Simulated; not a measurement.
## ε∞ of GaP (F-43m): meshes, functionals and mistakes

Wanted: ε∞ of GaP (F-43m) with its errors and cost.

Main program and level: unnamed code; linear response on several functionals, plane waves, PAW.

This is a report of a sequence of runs, with most program output left out.

In doubt: masses and optical values from hybrid runs of this build are listed as unsure (step 13), which bears on optical spectra.

## 1. The structure

Symmetry: F-43m, No. 216, cubic system. Conventional cell: a = 5.451 Å, b = 5.451 Å, c = 5.451 Å, α = 90.00°, β = 90.00°, γ = 90.00°. Nearest to Ga lie 4 P at 2.36 Å. P has 4 Ga at 2.36 Å nearest. Farther neighbours are not listed.

The cell and positions come from the Crystallography Open Database and are kept as given unless a step says otherwise. The default PAW set here is soft_2. Its files were made with PBE.

## 2. Perturbation theory, PBE, 4×4×4

This step: dielectric response by perturbation theory, PBE, plane waves, PAW.

The input, input.yaml:

```yaml
crystal:
  lattice:
    - [0.0, 2.72525, 2.72525]
    - [2.72525, 0.0, 2.72525]
    - [2.72525, 2.72525, 0.0]
  atoms:
    - { symbol: Ga, position: [0.0, 0.0, 0.0] }
    - { symbol: P, position: [0.25, 0.25, 0.25] }
kpoints:
  mp_grid: { grid: [4, 4, 4] }
hamiltonian:
  xc: pbe
scf:
  occupations: { method: fixed }
dielectric:
  field_mesh: kpoints
```

On the command line:

```console
$ dft run input.yaml --threads 3 --pin off --max-ram 92160MiB --backend cuda --events-out ev --progress --plain --runs-dir out --devices 1 --max-vram 13GiB  # rebuilt from the run's record
```

It took 4.5 s on 1 × NVIDIA H100 80GB HBM3 (shared by 6 runs) with 3 threads of AMD EPYC 7R13 (Zen 3), shared host; peak memory 0.92 GiB; 4.4 s of CPU time.

One over ε∞ averages 0.12, well under the quarter of exact exchange in PBE0, which by this rule of thumb may open the gap too far.

High-frequency dielectric tensor:

```
8.58 0.00 0.00
0.00 8.58 0.00
0.00 0.00 8.58
```

## 3. Perturbation theory, PBE, 8×8×8

input.yaml: that of step 2 with these lines changed.

```diff
@@ -9,3 +9,3 @@
 kpoints:
-  mp_grid: { grid: [4, 4, 4] }
+  mp_grid: { grid: [8, 8, 8] }
 hamiltonian:
```

It took 8.4 s on 1 × NVIDIA H100 80GB HBM3 (shared by 6 runs) with 3 threads; peak memory 1 GiB.

High-frequency dielectric tensor:

```
10.07  0.00  0.00
 0.00 10.07  0.00
 0.00  0.00 10.07
```

## 4. Perturbation theory, PBE, 10×10×10

input.yaml: that of step 3 with these lines changed.

```diff
@@ -9,3 +9,3 @@
 kpoints:
-  mp_grid: { grid: [8, 8, 8] }
+  mp_grid: { grid: [10, 10, 10] }
 hamiltonian:
```

Wall time 11 s (1 × NVIDIA H100 80GB HBM3 (shared by 6 runs) with 3 threads); peak memory 1.1 GiB.

## 5. Perturbation theory, LDA, 6×6×6 (response on 512 points)

The response to a uniform field gives ε∞, a yardstick for the screening that GW builds on its mesh.

This step: dielectric response by perturbation theory, LDA, plane waves, PAW.

input.yaml, the sections that differ from step 4:

```yaml
kpoints:
  mp_grid: { grid: [6, 6, 6] }
hamiltonian:
  xc: lda
dielectric: {}
# crystal, scf: as in step 4
```

It took 13 s on 1 × NVIDIA H100 80GB HBM3 (shared by 6 runs) with 3 threads; peak memory 1.1 GiB.

This step gave:

- stated error of ε∞: 0.031

## 6. Perturbation theory, r2SCAN, 6×6×6 (response on 216 points)

This step: dielectric response by perturbation theory, r2SCAN, plane waves, PAW.

input.yaml: that of step 5 with these lines changed.

```diff
@@ -11,3 +11,3 @@
 hamiltonian:
-  xc: lda
+  xc: r2scan
 scf:
```

Run time: 26 s. Hardware: 1 × NVIDIA H100 80GB HBM3 (shared by 6 runs) with 3 threads; peak memory 1.6 GiB.

This step gave:

```yaml
stated_error_of_eps_infinity: 0.036
```

## 7. Perturbation theory, PBE, 6×6×6 (response on 512 points)

This step: dielectric response by perturbation theory, PBE, plane waves, PAW.

input.yaml: that of step 6 with these lines changed.

```diff
@@ -11,3 +11,3 @@
 hamiltonian:
-  xc: r2scan
+  xc: pbe
 scf:
```

Elapsed: 14 s, on 1 × NVIDIA H100 80GB HBM3 (shared by 6 runs) with 3 threads; peak memory 1.1 GiB; 26 s of CPU time.

Numbers from this step:

| Property | Result |
| --- | --- |
| stated error of ε∞ | 0.029 |

## 8. Sum over states, PBE, 4×4×4

This step: independent-particle optics on PBE, plane waves, PAW.

input.yaml, the sections that differ from step 7:

```yaml
kpoints:
  mp_grid: { grid: [4, 4, 4] }
scf:
  occupations: { method: fixed }
  n_extra_bands: 27
output:
  optics: { e_range: [0, 30], de: 0.1, sigma: 0.2 }
# crystal, hamiltonian: as in step 7
# dielectric: removed
```

Run time: 5.6 s. Hardware: 1 × NVIDIA H100 80GB HBM3 (shared by 6 runs) with 3 threads; peak memory 1 GiB; 11 s of CPU time.

This step gave:

| Property | Result |
| --- | --- |
| ε∞ without local fields (xx, yy, zz) | 10.98, 10.98, 10.98 |
| electrons in the f-sum (xx, yy, zz) | 9.153, 9.153, 9.153 |
| bands in the explicit sum (the static value is completed to all bands) | 36 |

The sum gives ε∞ = 10.98 without local fields.

The ε₂, xx=yy=zz has structure finer than the step of the table below, so its rows give means over 1 eV, whole bins alone (the curve runs from 0 to 30 eV). Peaks (eV: height): 4.5: 34.1.

Independent particles, no local fields, Gaussian width 0.2 eV. ε₂, xx=yy=zz against photon energy; means over each step:

```
photon energy (eV)  ε₂, xx=yy=zz
                 1        2.4e-4
                 2         0.724
                 3          10.0
                 4          20.1
                 5          17.8
                 6          10.1
                 7          4.68
                 8          2.71
                 9          2.14
                10          1.42
                11         0.899
                12         0.609
                13         0.435
                14         0.320
                15         0.225
                16         0.190
                17         0.227
                18         0.193
                19         0.225
                20         0.199
                21         0.151
                22         0.120
                23         0.115
                24         0.107
                25         0.109
                26         0.106
                27         0.112
                28         0.118
                29         0.102
```

## 9. Sum over states, PBE, 8×8×8

input.yaml: that of step 8 with these lines changed.

```diff
@@ -9,3 +9,3 @@
 kpoints:
-  mp_grid: { grid: [4, 4, 4] }
+  mp_grid: { grid: [8, 8, 8] }
 hamiltonian:
```

It took 8.2 s on 1 × NVIDIA H100 80GB HBM3 (shared by 6 runs) with 3 threads; peak memory 1 GiB.

This step gave:

| Property | Result |
| --- | --- |
| ε∞ without local fields (xx, yy, zz) | 10.90, 10.90, 10.90 |
| electrons in the f-sum (xx, yy, zz) | 9.132, 9.132, 9.132 |
| bands in the explicit sum (the static value is completed to all bands) | 36 |

The sum gives ε∞ = 10.90 without local fields.

The ε₂, xx=yy=zz has structure finer than the step of the table below, so its rows give means over 1 eV, whole bins alone (the curve runs from 0 to 30 eV). Peaks (eV: height): 4.5: 34.1.

Independent particles, no local fields, Gaussian width 0.2 eV. Table of ε₂, xx=yy=zz by photon energy; means over each step:

photon energy (eV), ε₂, xx=yy=zz and a bar:
```
        1        0.0 
        2        0.7 #
        3        9.8 ###############
        4       19.7 ##############################
        5       18.0 ###########################
        6       10.1 ###############
        7        4.7 #######
        8        2.7 ####
        9        2.2 ###
       10        1.4 ##
       11        0.9 #
       12        0.6 #
       13        0.4 #
       14        0.3 
       15        0.2 
       16        0.2 
       17        0.2 
       18        0.2 
       19        0.2 
       20        0.2 
       21        0.1 
       22        0.1 
       23        0.1 
       24        0.1 
       25        0.1 
       26        0.1 
       27        0.1 
       28        0.1 
       29        0.1
```

## 10. Sum over states, PBE, 10×10×10

input.yaml: that of step 9 with these lines changed.

```diff
@@ -9,3 +9,3 @@
 kpoints:
-  mp_grid: { grid: [8, 8, 8] }
+  mp_grid: { grid: [10, 10, 10] }
 hamiltonian:
```

Run time: 11 s. Hardware: 1 × NVIDIA H100 80GB HBM3 (shared by 6 runs) with 3 threads; peak memory 1.1 GiB; 19 s of CPU time.

This step gave:

```
ε∞ without local fields (xx, yy, zz)                                   : 10.90, 10.90, 10.90
electrons in the f-sum (xx, yy, zz)                                    : 9.139, 9.139, 9.139
bands in the explicit sum (the static value is completed to all bands) : 36
```

The sum gives ε∞ = 10.90 without local fields.

## 11. A faulty input

input.yaml: that of step 10 with these lines changed.

```diff
@@ -9,3 +9,3 @@
 kpoints:
-  mp_grid: { grid: [10, 10, 10] }
+  mp_grid: { grid: [2, 2, 2] }
 hamiltonian:
```

Wall time 3.8 s (1 × NVIDIA H100 80GB HBM3 (shared by 6 runs) with 3 threads); peak memory 0.97 GiB; 7.3 s of CPU time.

The run ended normally, though the input holds a fault or crude settings.

The fault: optics on a mesh far too coarse. So few points give a rough density and misweigh the transitions near the gap.

## 12. A faulty input

This step: dielectric response by perturbation theory, PBE, plane waves, PAW.

input.yaml, the sections that differ from step 11:

```yaml
kpoints:
  mp_grid: { grid: [1, 1, 1] }
scf:
  occupations: { method: fixed }
dielectric:
  field_mesh: kpoints
# crystal, hamiltonian: as in step 11
# output: removed
```

Wall time 3 s (1 × NVIDIA H100 80GB HBM3 (shared by 6 runs) with 3 threads); peak memory 0.91 GiB.

The run ended normally, though the input holds a fault or crude settings.

The fault: perturbation theory at the zone centre alone. One point can't sample the zone of a small cell, so density and response are both far off.

## 13. Sum over states, HSE06, 6×6×6

The independent-particle spectrum shows where the oscillator strength lies, before excitons and local fields.

This step: independent-particle optics on HSE06, plane waves, PAW.

input.yaml: that of step 12 with these lines changed.

```diff
@@ -9,8 +9,9 @@
 kpoints:
-  mp_grid: { grid: [1, 1, 1] }
+  mp_grid: { grid: [6, 6, 6] }
 hamiltonian:
-  xc: pbe
+  xc: hse06
 scf:
   occupations: { method: fixed }
-dielectric:
-  field_mesh: kpoints
+  n_extra_bands: 15
+output:
+  optics: { e_range: [0, 30], de: 0.1, sigma: 0.2 }
```

The job ended after 16 s (1 × NVIDIA H100 80GB HBM3 (shared by 6 runs) with 3 threads; peak memory 1.2 GiB; 16 s of CPU time).

Numbers from this step:

```yaml
eps_infinity_without_local_fields_xx_yy_zz: 9.335, 9.335, 9.335
electrons_in_the_f_sum_xx_yy_zz: 9.636, 9.636, 9.636
bands_in_the_explicit_sum_the_static_value_is_completed_to_all_bands: 24
```

The sum gives ε∞ = 9.33 without local fields.

## 14. The values together

Times are wall times on 1 × NVIDIA H100 80GB HBM3 (shared by 6 runs) with 3 threads of AMD EPYC 7R13 (Zen 3), shared host, good to a factor of about two.

```
                                                                           run  ε∞, low  middle   high   mean   time
                                               perturbation theory, PBE, 4×4×4     8.58    8.58   8.58   8.58  4.5 s
                                               perturbation theory, PBE, 8×8×8    10.07   10.07  10.07  10.07  8.4 s
                                            perturbation theory, PBE, 10×10×10    10.25   10.25  10.25  10.25   11 s
                      perturbation theory, LDA, 6×6×6 (response on 512 points)    10.92   10.92  10.92  10.92   13 s
                   perturbation theory, r2SCAN, 6×6×6 (response on 216 points)     9.36    9.36   9.36   9.36   26 s
                      perturbation theory, PBE, 6×6×6 (response on 512 points)    10.37   10.37  10.37  10.37   14 s
                                                   sum over states, PBE, 4×4×4    10.98   10.98  10.98  10.98  5.6 s
                                                   sum over states, PBE, 8×8×8    10.90   10.90  10.90  10.90  8.2 s
                                                sum over states, PBE, 10×10×10    10.90   10.90  10.90  10.90   11 s
                 sum over states, PBE, 2×2×2 (optics on a mesh far too coarse)    11.52   11.52  11.52  11.52  3.8 s
perturbation theory, PBE, 1×1×1 (perturbation theory at the zone centre alone)     4.75    4.75   4.75   4.75    3 s
                                                 sum over states, HSE06, 6×6×6     9.33    9.33   9.33   9.33   16 s
```

## 15. Results

* perturbation theory, PBE, 10×10×10: 10.25, 10.25, 10.25
* sum over states, PBE, 10×10×10: 10.90, 10.90, 10.90
* perturbation theory, LDA, 6×6×6 (response on 512 points): 10.92, 10.92, 10.92
* perturbation theory, r2SCAN, 6×6×6 (response on 216 points): 9.36, 9.36, 9.36
* perturbation theory, PBE, 6×6×6 (response on 512 points): 10.37, 10.37, 10.37
* sum over states, HSE06, 6×6×6: 9.33, 9.33, 9.33

By perturbation theory the mean goes from 8.58 on 4×4×4 to 10.25 on 10×10×10; the last step moves it by 1.8 %. By sum over states the mean goes from 10.98 on 4×4×4 to 10.90 on 10×10×10; the last step moves it by 0.0 %. The program integrates within each cell of the mesh, so this is no plain sum over the typed points. On 6×6×6 the functionals give 10.92 (LDA), 9.36 (r2SCAN) and 10.37 (PBE). The sum over HSE06 states gives 9.33; its wider gap lowers the response. Faulty inputs that left ε∞ within 3 % of the sound run are not shown: four empty bands in the optics and cutoff far too low. Perturbation theory holds local fields and the xc kernel, the sum over states neither; ions are clamped in both.

[Paths, hosts, dates, memory and timing lines, banners, echoed tables and standing remarks are left out of the program output.]

[Logs are printed without paths, hosts, clocks, repeated set-up lines and the standing remarks that a program may print on its own settings, such as how far it seeks lower states.]

[Runs of the session that timed out or met a known fault of the program may be left out.]

[Cells called generated may have been cut or substituted from an entry of the Crystallography Open Database or the Materials Project.]

[Hosts, paths, dates, database ids (printed as entryN), source tags and the programs' standing remarks are cut or masked in the printed files.]
